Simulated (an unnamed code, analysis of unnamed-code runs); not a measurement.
# The self-interstitial Mg_i (4-fold void) in MgB2C2 (Pnnm) at charge −1, part 3 of 3

Aim: the structure, spin and electronic states of Mg_i (4-fold void) in MgB2C2 (Pnnm) with charge −1. The model is a cell of 60 host atoms with 1 Mg put in.

unnamed code; plane-wave PAW DFT, PBEsol; relaxation and single points of a defect supercell at fixed charge in a uniform background.

So far. Step 3 (Single point on the relaxed structure): Under PBEsol at the zone centre alone, the highest filled state is spin down, spread over 35 of 61 atoms, and the lowest empty one, 0.15 eV above it, is spin down, spread over 32 of 61 atoms.

## Step 4: A twin run

Level of this step: plane-wave PAW DFT, PBEsol; relaxation of a defect supercell at fixed charge, one choice changed; PAW set soft_1 (unnamed code).

The first relaxation is repeated from another random start, with a change in its input.

qm1_M1.try0/input.yaml reads:

```yaml
crystal:
  lattice:
    - [4.61713647, 7.17054466, 0.0]
    - [-4.61713647, 7.17054466, 0.0]
    - [0.0, 0.0, 8.29776874]
  atoms:
    - { symbol: Mg, position: [0.0, 0.5, 0.16666667] }
    - { symbol: Mg, position: [0.5, 0.0, 0.16666667] }
[... 2 atom lines left out ...]
    - { symbol: B, position: [0.30686821, 0.42273103, 0.16666667] }
[... 3 atom lines left out ...]
    - { symbol: B, position: [0.42273103, 0.80686821, 0.0] }
[... 1 atom line left out ...]
    - { symbol: B, position: [0.07726897, 0.69313179, 0.0] }
[... 2 atom lines left out ...]
    - { symbol: C, position: [0.502565, 0.71825059, 0.16666667] }
[... 1 atom line left out ...]
    - { symbol: C, position: [0.997435, 0.78174941, 0.16666667] }
[... 6 atom lines left out ...]
    - { symbol: Mg, position: [0.0, 0.0, 0.33333333] }
    - { symbol: Mg, position: [0.5, 0.5, 0.33333333] }
[... 4 atom lines left out ...]
    - { symbol: B, position: [0.42273103, 0.80686821, 0.33333333] }
[... 1 atom line left out ...]
    - { symbol: B, position: [0.07726897, 0.69313179, 0.33333333] }
[... 5 atom lines left out ...]
    - { symbol: C, position: [0.21825059, 0.502565, 0.33333333] }
[... 1 atom line left out ...]
    - { symbol: C, position: [0.28174941, 0.997435, 0.33333333] }
[... 21 atom lines left out ...]
    - { symbol: Mg, position: [0.25, 0.75, 0.196341] }
  host:
    repeats: [1, 1, 3]
    atoms:
      - { symbol: Mg, position: [0.0, 0.5, 0.5] }
      - { symbol: Mg, position: [0.5, 0.0, 0.5] }
      # ... 18 more atoms of the perfect host
total_charge: -1
basis:
  ecutwfc: 420
  xc_grid: 2
hamiltonian:
  xc: pbesol
  pseudopotentials: { kind: paw, paw: { folder: soft_1 }, xc_functional: pbe }
kpoints:
  mp_grid: { grid: [1, 1, 1] }
magnetization:
  spin_polarized: true
  initial_magnetization: 1
  spin_locking: { lock_magnetization: hard }
scf:
  occupations: { method: fermi_dirac, width: 0.01 }
  max_iter: 60
output:
  forces: true
  charged_corrections:
    epsilon: [10.49, 6.47, 9.36]
    static_epsilon: [15.97, 10.3, 13.23]
    defect_position: [0.25, 0.75, 0.196341]
relax:
  f_tol: 0.05
  max_steps: 40
  random_displacement: { amplitude: 0.05, seed: 8579 }
```

Launch:

```sh
> dft run input.yaml --threads 4 --pin off --max-ram 7536MiB --backend cpu --events-out ev --progress --plain --runs-dir out
```

Numbers of over 12 decimals in the logs are rounded to 6 here.

The program printed:

```text
[...]
Crystal: 61 atoms, lattice volume = 549.435 Å³
Basis set: ecut = 420 eV, 10723 PW (Γ), exchange–correlation on 120×120×120 points (8 copies of the dense FFT grid, shifted against one another)
Bands: 211, of which v1, the nominal top of the filled ones, is band 150 counted from 1 (149 counted from 0)
Symmetry: 1 space group operations
k-points: 1
[...]
Starting moments: Σ|m| = 1 μB on 61 of 61 sites
[...]
SCF iter   1: F=—  HF=-34462.403786 eV  |F-HF|=—  |Δ(HF+E_count)|=         —  Δρ=5.27e-2 (↑5.14e-2 ↓5.27e-2)  dr2=7.67e1  dr2_m=2.46e-2  M=1.000 μB ∫|m|=1.006 μB  β_m=0.30  ethr=3.10e-3  ⟨swp⟩=6.0  Hψ=1782  notcnv=0  defer=38
[...]
SCF iter   9: F=-34436.028715 eV  HF=-34436.028716 eV  |F-HF|=1.22e-6  |Δ(HF+E_count)|=   2.09e-6  Δρ=9.38e-6 (↑9.15e-6 ↓9.38e-6)  dr2=2.99e-6  dr2_m=1.82e-8  M=1.000 μB ∫|m|=1.176 μB  ethr=1.84e-8  ⟨swp⟩=3.0  Hψ=878  notcnv=0
SCF 1 converged in 9 iterations: F = -34436.028715 eV  dr2 = 2.99e-6
[...]
relax step   1: F+E_penalty+E_count = -34436.02871510 eV  Δ(F+E_penalty+E_count) = +0.000e0 eV  max|allowed force component| = 2.748e0 eV/Å  Δτ_max = 0.0000 Å  (9 SCF iters, dr2 threshold 6.25e-5 eV, accepted)
[...]
relax step   2: F+E_penalty+E_count = -34438.12296259 eV  Δ(F+E_penalty+E_count) = -2.094e0 eV  max|allowed force component| = 1.348e0 eV/Å  Δτ_max = 0.1167 Å  (6 SCF iters, dr2 threshold 1.00e-4 eV, accepted)
[...]
[... 1 atom left out ...]
  atom  16  C     -0.00234389     0.00340250    -0.00661592
  [... 7 atoms left out ...]
  atom  24  Mg    -0.00290100     0.00476013     0.01771686
  [... 4 atoms left out ...]
  atom  29  B     -0.01345207     0.00929939     0.00608993
  [... 1 atom left out ...]
  atom  31  B      0.01582490    -0.01166007     0.00652736
  [... 5 atoms left out ...]
  atom  37  C     -0.00263965    -0.00320967     0.01102919
  [... 1 atom left out ...]
  atom  39  C      0.00363151     0.00559124     0.01141887
  [... 21 atoms left out ...]
  atom  61  Mg    -0.00342042     0.00530024    -0.00982609
  max |Σ_I F_I| component: 1.40e-5 eV/Å
[...]
--- Band table (eV) ---
[...]
--- Relaxed structure (7 steps of the walk, 7 accepted, 0 SCFs on fresh bases) ---
  F+E_penalty+E_count = -34439.02400541 eV   max|allowed force component| = 2.536e-2 eV/Å
  atoms:
    - { symbol: Mg, position: [0.012975, 0.487760, 0.166829] }
    - { symbol: Mg, position: [0.487811, 0.012229, 0.166852] }
    [... 6 atoms left out ...]
    - { symbol: B, position: [0.425901, 0.810290, -0.004063] }
    [... 1 atom left out ...]
    - { symbol: B, position: [0.074781, 0.689735, -0.004069] }
    [... 2 atoms left out ...]
    - { symbol: C, position: [0.507683, 0.726633, 0.166612] }
    [... 1 atom left out ...]
    - { symbol: C, position: [0.993027, 0.773384, 0.166646] }
    [... 7 atoms left out ...]
    - { symbol: Mg, position: [0.535235, 0.480168, 0.337865] }
    [... 4 atoms left out ...]
    - { symbol: B, position: [0.425590, 0.809987, 0.337215] }
    [... 1 atom left out ...]
    - { symbol: B, position: [0.075085, 0.690044, 0.337237] }
    [... 5 atoms left out ...]
    - { symbol: C, position: [0.231120, 0.500741, 0.333134] }
    [... 1 atom left out ...]
    - { symbol: C, position: [0.269612, 0.999312, 0.333155] }
    [... 21 atoms left out ...]
    - { symbol: Mg, position: [0.250504, 0.749587, 0.166680] }
[key lines of the parts left out:]
SCF converged after 4 iterations
Magnetization: 1.0000 μB (150.0000 up, 149.0000 down)
Free energy (F): -34439.024005 eV
Fermi energy:    9.546316 (↑ 9.767962, ↓ 9.546219) eV
```

Wall time 37 s (4 threads of Arm Neoverse V1, shared host); peak memory 0.94 GiB.

What was changed: loose forces. The energy moves by 0.5 meV alone, so this change doesn't matter here.

## Step 5: What came out

```json
{
 "charge": "−1",
 "total moment": "1.00 μB, locked in the input",
 "energy gained in the first finished relaxation of this state as set up": "3.06 eV, from the start as set up",
 "largest displacement from the places given at the start": "0.28 Å",
 "neighbours of Mg61": "C 2.12, C 2.12, B 2.27, B 2.27, B 2.27, B 2.27 Å",
 "highest filled state at the first k-point": "spin down, spread over 35 of 61 atoms",
 "lowest empty state at the first k-point": "0.15 eV above it, spin down, spread over 32 of 61 atoms"
}
```

What this shows: At charge −1 the cell relaxes by 3.06 eV from its start (a figure that depends in part on that start) in its first finished relaxation; after the last one (PBEsol) atoms stand up to 0.28 Å from the places given at the start; at the first k-point the highest filled state is spread over 35 of 61 atoms and the lowest empty one lies 0.15 eV above it. The energy fell by 3.056 eV from the randomly displaced start; against the sites as typed, Mg24 ends farthest off, by 0.28 Å, once the mean shift is taken out. Atoms in the farther half of the cell moved by 0.10 Å (median): the host may distort by itself, the coarse k-points may move its atoms, or the cell is too small for the defect's strain, so these moves and energies may not be those of an isolated defect. Under PBEsol the spin or a carrier reads as spread out; as far as it is, those hyperfine couplings shrink as the cell grows and aren't those of a centre alone. Limits: sampling at the zone centre alone can move energies of charged and open-shell states by tenths of an eV or more in cells of this size; the images are only 8.3 Å apart; PBEsol makes the gap too small and tends to spread out bound carriers.

[Logs are printed without paths, hosts, clocks, repeated set-up lines and the standing remarks that a program may print on its own settings, such as how far it seeks lower states.]

[Hosts, paths, dates, database ids (printed as entryN), source tags and the programs' standing remarks are cut or masked in the printed files.]

[A defect's name tells the site on which it was built; relaxed atoms can leave that site.]

[For some hosts the program warned that the k-mesh of the response run may be too coarse for force constants and the static dielectric constant; such warnings are not shown here.]
